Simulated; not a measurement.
Rows from a G0W0 calculation on Ga2S3 (Cc) (G0W0 on LDA, plane waves, PAW; PAW set soft_1; 2×2×2 mesh, 890 empty bands, screening to 150 eV, PAW set soft_1 files), in eV. Spin-orbit coupling is left out.

```csv
row,Σx,Σc,Vxc,Z
A,-18.70,2.21,-15.79,0.74
B,-9.45,-4.45,-14.55,0.77
C,-19.26,2.04,-16.56,0.74
D,-10.15,-4.28,-15.06,0.77
E,-9.52,-4.26,-14.43,0.77
F,-19.07,2.17,-16.22,0.74
```

Which rows are filled states and which are empty ones, and how can one tell?

Filled: A, C and F. Empty: B, D and E. The sign of Σc tells: for a filled state bare exchange, which holds its interaction with itself, lies below Vxc (Σx − Vxc is -2.7 eV or lower here) and screening gives part back as a positive Σc. For an empty state Σx lies above Vxc (+4.9 eV or more) and the Coulomb hole leaves Σc negative.

Measured cost: 19 s on 1 × NVIDIA H100 80GB HBM3 (shared by up to 6 runs) with 3 threads of AMD EPYC 7R13 (Zen 3), shared host (G0W0, LDA, Ga2S3, 10 atoms, k-mesh 2×2×2, cutoff 420 eV, 890 empty bands, screening cutoff 150 eV, contour deformation).

[Paths, hosts, dates, memory and timing lines, banners, echoed tables and standing remarks are left out of the program output.]

[Logs are printed without paths, hosts, clocks, repeated set-up lines and the standing remarks that a program may print on its own settings, such as how far it seeks lower states.]

[Runs of the session that timed out or met a known fault of the program may be left out.]

[Cells called generated may have been cut or substituted from an entry of the Crystallography Open Database or the Materials Project.]

[Hosts, paths, dates, database ids (printed as entryN), source tags and the programs' standing remarks are cut or masked in the printed files.]
